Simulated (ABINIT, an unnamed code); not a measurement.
# A GW chain in ABINIT: BN (P6_3/mmc)

Aim: the G0W0 gap of BN (P6_3/mmc) on PBE, step by step.

Program: ABINIT 10.8.3. Level of theory: PBE and many-body steps on it, plane waves. Results are calculated unless marked as measured.

**What was measured.**

- Gap 5.98 eV: direct gap suggested from cathodoluminescence and absorption; cathodoluminescence and optical absorption; bulk crystal (high-quality single crystal, earlier work) (quoted in “Near band gap photoluminescence properties of hexagonal boron nitride”, 2008, arxiv:0804.2760).

## 1. Set-up

It takes space group P6_3/mmc (No. 194, hexagonal). The conventional cell has a = 2.504 Å, b = 2.504 Å, c = 6.661 Å, α = 90.00°, β = 90.00°, γ = 120.00°. Nearest to B lie 3 N at 1.45 Å. N has 3 B at 1.45 Å nearest. Farther neighbours and most contacts between anions are not listed.

Coordinates:

```cif
data_structure
_symmetry_space_group_name_H-M 'P6_3/mmc'
_symmetry_Int_Tables_number 194
_cell_length_a 2.5040
_cell_length_b 2.5040
_cell_length_c 6.6612
_cell_angle_alpha 90.000
_cell_angle_beta 90.000
_cell_angle_gamma 120.000
_cell_volume 36.17
loop_
_atom_site_label
_atom_site_type_symbol
_atom_site_symmetry_multiplicity
_atom_site_Wyckoff_symbol
_atom_site_fract_x
_atom_site_fract_y
_atom_site_fract_z
_atom_site_occupancy
B1 B 2 c 0.33333 0.66667 0.25000 1
N1 N 2 d 0.33333 0.66667 0.75000 1
```

The cell and positions come from the Crystallography Open Database and are kept as given unless a step says otherwise.

## 2. Ground state

This step: ABINIT 10.8.3; DFT, PBE, plane waves, norm-conserving pseudopotentials.

The ground-state density comes first.

File run.abi:

```
acell 3*1.0 Angstrom
rprim 
  2.503989999987 0.000000000003 0.000000000000
  -1.251994999996 2.168518950810 0.000000000000
  0.000000000000 0.000000000000 6.661200000000
ntypat 2
znucl 5 7
natom 4
typat 1 1 2 2
xred 
  0.333333333333 0.666666666667 0.250000000000
  0.666666666667 0.333333333333 0.750000000000
  0.333333333333 0.666666666667 0.750000000000
  0.666666666667 0.333333333333 0.250000000000
pp_dirpath "pseudos"
pseudos "B.upf, N.upf"
ecut 36
ngkpt 9 9 4
nshiftk 1
shiftk 0 0 0
kptopt 1
chksymbreak 0
nband 14
occopt 1
tolvrs 1e-10
nstep 60
prtwf 0
optforces 0
optstress 0
indata_prefix "in"
outdata_prefix "out"
tmpdata_prefix "tmp"
```

Command:

```bash
OMP_NUM_THREADS=1 mpirun -n 8 abinit run.abi > log
```

Numbers of over 12 decimals in the logs are rounded to 6 here.

Log:

```text
.Version 10.8.3 of ABINIT. v10.8.2 released Aug 2026.

 Symmetries : space group P6_3/m m c (#194); Bravais hP (primitive hexag.)
================================================================================
 Values of the parameters that define the memory need of the present run
     intxc =       0    ionmov =       0      iscf =       7    lmnmax =       4
     lnmax =       4     mgfft =      72  mpssoang =       2    mqgrid =    3400
     natom =       4  nloc_mem =       1    nspden =       1   nspinor =       1
    nsppol =       1      nsym =      24    n1xccc =    2501    ntypat =       2
    occopt =       1   xclevel =       2
-    mband =          14        mffmem =           1         mkmem =           5
       mpw =        2546          nfft =       52488          nkpt =          36
================================================================================
  Rough estimation (10% accuracy) of disk space for files :
================================================================================

--------------------------------------------------------------------------------
------------- Echo of variables that govern the present computation ------------
--------------------------------------------------------------------------------
 -outvars: echo values of preprocessed input variables --------
            acell      1.8897261259E+00  1.8897261259E+00  1.8897261259E+00 Bohr

      chksymbreak           0
             ecut      3.60000000E+01 Hartree
-          fftalg         312

              ixc     -101130
              kpt      0.00000000E+00  0.00000000E+00  0.00000000E+00
                       1.11111111E-01  0.00000000E+00  0.00000000E+00
                       2.22222222E-01  0.00000000E+00  0.00000000E+00
                       3.33333333E-01  0.00000000E+00  0.00000000E+00
                       4.44444444E-01  0.00000000E+00  0.00000000E+00
                       1.11111111E-01  1.11111111E-01  0.00000000E+00
                       2.22222222E-01  1.11111111E-01  0.00000000E+00
                       3.33333333E-01  1.11111111E-01  0.00000000E+00
                       4.44444444E-01  1.11111111E-01  0.00000000E+00
   [... 25 further rows ...]
                       3.33333333E-01  2.22222222E-01  5.00000000E-01
                       3.33333333E-01  3.33333333E-01  5.00000000E-01
         kptrlatt        9    0    0      0    9    0      0    0    4
          kptrlen      4.25866979E+01
P           mkmem           5
            natom           4
            nband          14
            ngfft          27      27      72
             nkpt          36
            nstep          60
             nsym          24
           ntypat           2
              occ      2.000000  2.000000  2.000000  2.000000  2.000000  2.000000
                       2.000000  2.000000  0.000000  0.000000  0.000000  0.000000
                       0.000000  0.000000
        optforces           0
        optstress           0
            prtwf           0
            rprim      2.5039900000E+00  3.0000000000E-12  0.0000000000E+00
[...]
spgroup         194

           tolvrs      1.00000000E-10

             xred      3.3333333333E-01  6.6666666667E-01  2.5000000000E-01
[...]
znucl        5.00000    7.00000

================================================================================

 chkinp: Checking input parameters for consistency.

================================================================================
== DATASET  1 ==================================================================
-   mpi_nproc: 8, omp_nthreads: 1 (-1 if OMP is not activated)

--- !DatasetInfo
iteration_state: {dtset: 1, }
dimensions: {natom: 4, nkpt: 36, mband: 14, nsppol: 1, nspinor: 1, nspden: 1, mpw: 2546, }
cutoff_energies: {ecut:  36.0, pawecutdg:  -1.0, }
electrons: {nelect:   1.60000000E+01, charge:   0.00000000E+00, occopt:   1.00000000E+00, tsmear:   1.00000000E-02, }

 Real(R)+Recip(G) space primitive vectors, cartesian coordinates (Bohr,Bohr^-1):
 R(1)=  4.7318553  0.0000000  0.0000000  G(1)=  0.2113336  0.1220135  0.0000000
 R(2)= -2.3659277  4.0979069  0.0000000  G(2)=  0.0000000  0.2440270  0.0000000
 R(3)=  0.0000000  0.0000000 12.5878437  G(3)=  0.0000000  0.0000000  0.0794417
 Unit cell volume ucvol=  2.4408713E+02 bohr^3
 Angles (23,13,12)=  9.00000000E+01  9.00000000E+01  1.20000000E+02 degrees

 getcut: wavevector=  0.0000  0.0000  0.0000  ngfft=  27  27  72
         ecut(hartree)=     36.000   => boxcut(ratio)=   2.03635

--- Pseudopotential description ------------------------------------------------
- B Generated using ONCVPSP code by D. R. Hamann
-  5.00000   3.00000  171031                  znucl, zion, pspdat
12 -101130 1 -1 1534                          pspcod,pspxc,lmax,lloc,mmax
     nproj     2     2
  pspatm : epsatm=    3.38844616
         --- l  ekb(1:nproj) -->
[...]
pspatm: atomic psp has been read  and splines computed

- N Generated using ONCVPSP code by D. R. Hamann
-  7.00000   5.00000  171031                  znucl, zion, pspdat
12 -101130 1 -1 1058                          pspcod,pspxc,lmax,lloc,mmax
     nproj     2     2
  pspatm : epsatm=    5.20977870
         --- l  ekb(1:nproj) -->
[...]
pspatm: atomic psp has been read  and splines computed

   2.75143196E+02                                ecore*ucvol(ha*bohr**3)
--------------------------------------------------------------------------------

_setup2: Arith. and geom. avg. npw (full set) are    2518.176    2518.150

================================================================================

--- !BeginCycle
iteration_state: {dtset: 1, }
solver: {iscf: 7, nstep: 60, nline: 4, wfoptalg: 0, }
tolerances: {tolvrs: 1.00E-10, }

     iter   Etot(hartree)      deltaE(h)  residm     vres2
 ETOT  1  -26.649460878868    -2.665E+01 1.304E-01 5.969E+02
 ETOT  2  -26.715372971388    -6.591E-02 1.959E-02 2.408E+02
 ETOT  3  -26.812040066584    -9.667E-02 7.268E-03 1.223E+01
 ETOT  4  -26.814667261224    -2.627E-03 3.807E-03 2.615E-01
 ETOT  5  -26.814680297489    -1.304E-05 3.604E-03 7.151E-03
 ETOT  6  -26.814680635216    -3.377E-07 1.462E-03 5.134E-05
 ETOT  7  -26.814680641852    -6.636E-09 2.066E-03 1.248E-06
 ETOT  8  -26.814680642005    -1.529E-10 1.082E-03 3.798E-08
 ETOT  9  -26.814680642008    -3.226E-12 9.830E-04 7.806E-10
 ETOT 10  -26.814680642008     3.553E-15 8.140E-04 1.700E-12

 At SCF step   10       vres2   =  1.70E-12 < tolvrs=  1.00E-10 =>converged.

--- !ResultsGS
iteration_state: {dtset: 1, }
comment   : Summary of ground state results
lattice_vectors:
- [  4.7318553,   0.0000000,   0.0000000, ]
- [ -2.3659277,   4.0979069,   0.0000000, ]
- [  0.0000000,   0.0000000,  12.5878437, ]
lattice_lengths: [   4.73186,    4.73186,   12.58784, ]
lattice_angles: [ 90.000,  90.000, 120.000, ] # degrees, (23, 13, 12)
lattice_volume:   2.4408713E+02
convergence: {deltae:  3.553E-15, res2:  1.700E-12, residm:  8.140E-04, diffor:  0.000E+00, }
etotal    :  -2.68146806E+01
entropy   :   0.00000000E+00
fermie    :   1.02225798E-01
cartesian_stress_tensor: null
pressure_GPa: null
xred      :
- [  3.3333E-01,   6.6667E-01,   2.5000E-01,  B]
- [  6.6667E-01,   3.3333E-01,   7.5000E-01,  B]
- [  3.3333E-01,   6.6667E-01,   7.5000E-01,  N]
- [  6.6667E-01,   3.3333E-01,   2.5000E-01,  N]
cartesian_forces: null
force_length_stats: {min: null, max: null, mean: null, }

 Integrated electronic density in atomic spheres:
 ------------------------------------------------
 Atom  Sphere_radius  Integrated_density
[...]
4        2.00000          5.78373719
================================================================================

 ----iterations are completed or convergence reached----

 Mean square residual over all n,k,spin=   46.137E-07; max=  81.403E-05
 reduced coordinates (array xred) for    4 atoms
       0.333333333333      0.666666666667      0.250000000000
       0.666666666667      0.333333333333      0.750000000000
       0.333333333333      0.666666666667      0.750000000000
       0.666666666667      0.333333333333      0.250000000000
 rms dE/dt=  0.0000E+00; max dE/dt=  0.0000E+00; dE/dt below (all hartree)
    1       0.000000000000      0.000000000000      0.000000000000
    2       0.000000000000      0.000000000000      0.000000000000
    3       0.000000000000      0.000000000000      0.000000000000
    4       0.000000000000      0.000000000000      0.000000000000

 cartesian coordinates (angstrom) at end:
    1     -1.67e-12     1.445679     1.665300
    2      1.251995     0.722840     4.995900
    3     -1.67e-12     1.445679     4.995900
    4      1.251995     0.722840     1.665300
 length scales=  1.889726125908  1.889726125908  1.889726125908 bohr
              =  1.000000000000  1.000000000000  1.000000000000 angstroms
 prteigrs : about to open file out_EIG
 Fermi (or HOMO) energy (hartree) =   0.10223   Average Vxc (hartree)=  -0.37133
 Eigenvalues (hartree) for nkpt=  36  k points:
 kpt#   1, nband= 14, wtk=  0.00309, kpt=  0.0000  0.0000  0.0000 (reduced coord)
  -0.55113   -0.54056   -0.12541   -0.04869    0.05289    0.05289    0.05423    0.05423
   0.29607    0.47939    0.53012    0.53013    0.53455    0.53463
 prteigrs : prtvol=0 or 1, do not print more k-points.

--- !EnergyTerms
iteration_state     : {dtset: 1, }
comment             : Components of total free energy in Hartree
kinetic             :  1.87331569261991E+01
hartree             :  8.24275210435064E+00
xc                  : -8.67418032261805E+00
Ewald energy        : -1.82965769754715E+01
psp_core            :  1.12723350669319E+00
local_psp           : -2.58072709594584E+01
non_local_psp       : -2.13979492170292E+00
total_energy        : -2.68146806420079E+01
total_energy_eV     : -7.29664632012307E+02
band_energy         : -2.54965287432386E+00

== END DATASET(S) ==============================================================
================================================================================

 -outvars: echo values of variables after computation  --------
           etotal     -2.6814680642E+01
            nband          14
             nkpt          36
          spgroup         194
 [... the other variables as echoed above ...]

 Calculation completed.
```

Elapsed: 13 s, on 8 MPI ranks of Arm Neoverse N1, shared host; peak memory 0.56 GiB.

Numbers from this step:

```
total energy               : -729.6646 eV
gap                        : 4.429 eV
k of the valence top       : 0.3333, 0.3333, 0.5
k of the conduction bottom : 0.4444, 0.1111, 0
least direct gap           : 4.669 eV
```

The gap is indirect, with the least direct gap 0.24 eV higher.

(Part 1 of 3 ends here.)

[Paths, hosts, dates, memory and timing lines, banners, echoed tables and standing remarks are left out of the program output.]

[Logs are printed without paths, hosts, clocks, repeated set-up lines and the standing remarks that a program may print on its own settings, such as how far it seeks lower states.]

[Runs of the session that timed out or met a known fault of the program may be left out.]

[Hosts, paths, dates, database ids (printed as entryN), source tags and the programs' standing remarks are cut or masked in the printed files.]

[G0W0 gaps are taken among the corrected bands and points alone; a level outside them can change the order at an edge.]

[Where the unnamed code stands beside ABINIT at settings called matched, ABINIT's density can come from a denser mesh and the files from another edition; pairs whose starting gaps differed by over 0.03 eV were left out, so agreement reads better than it is.]
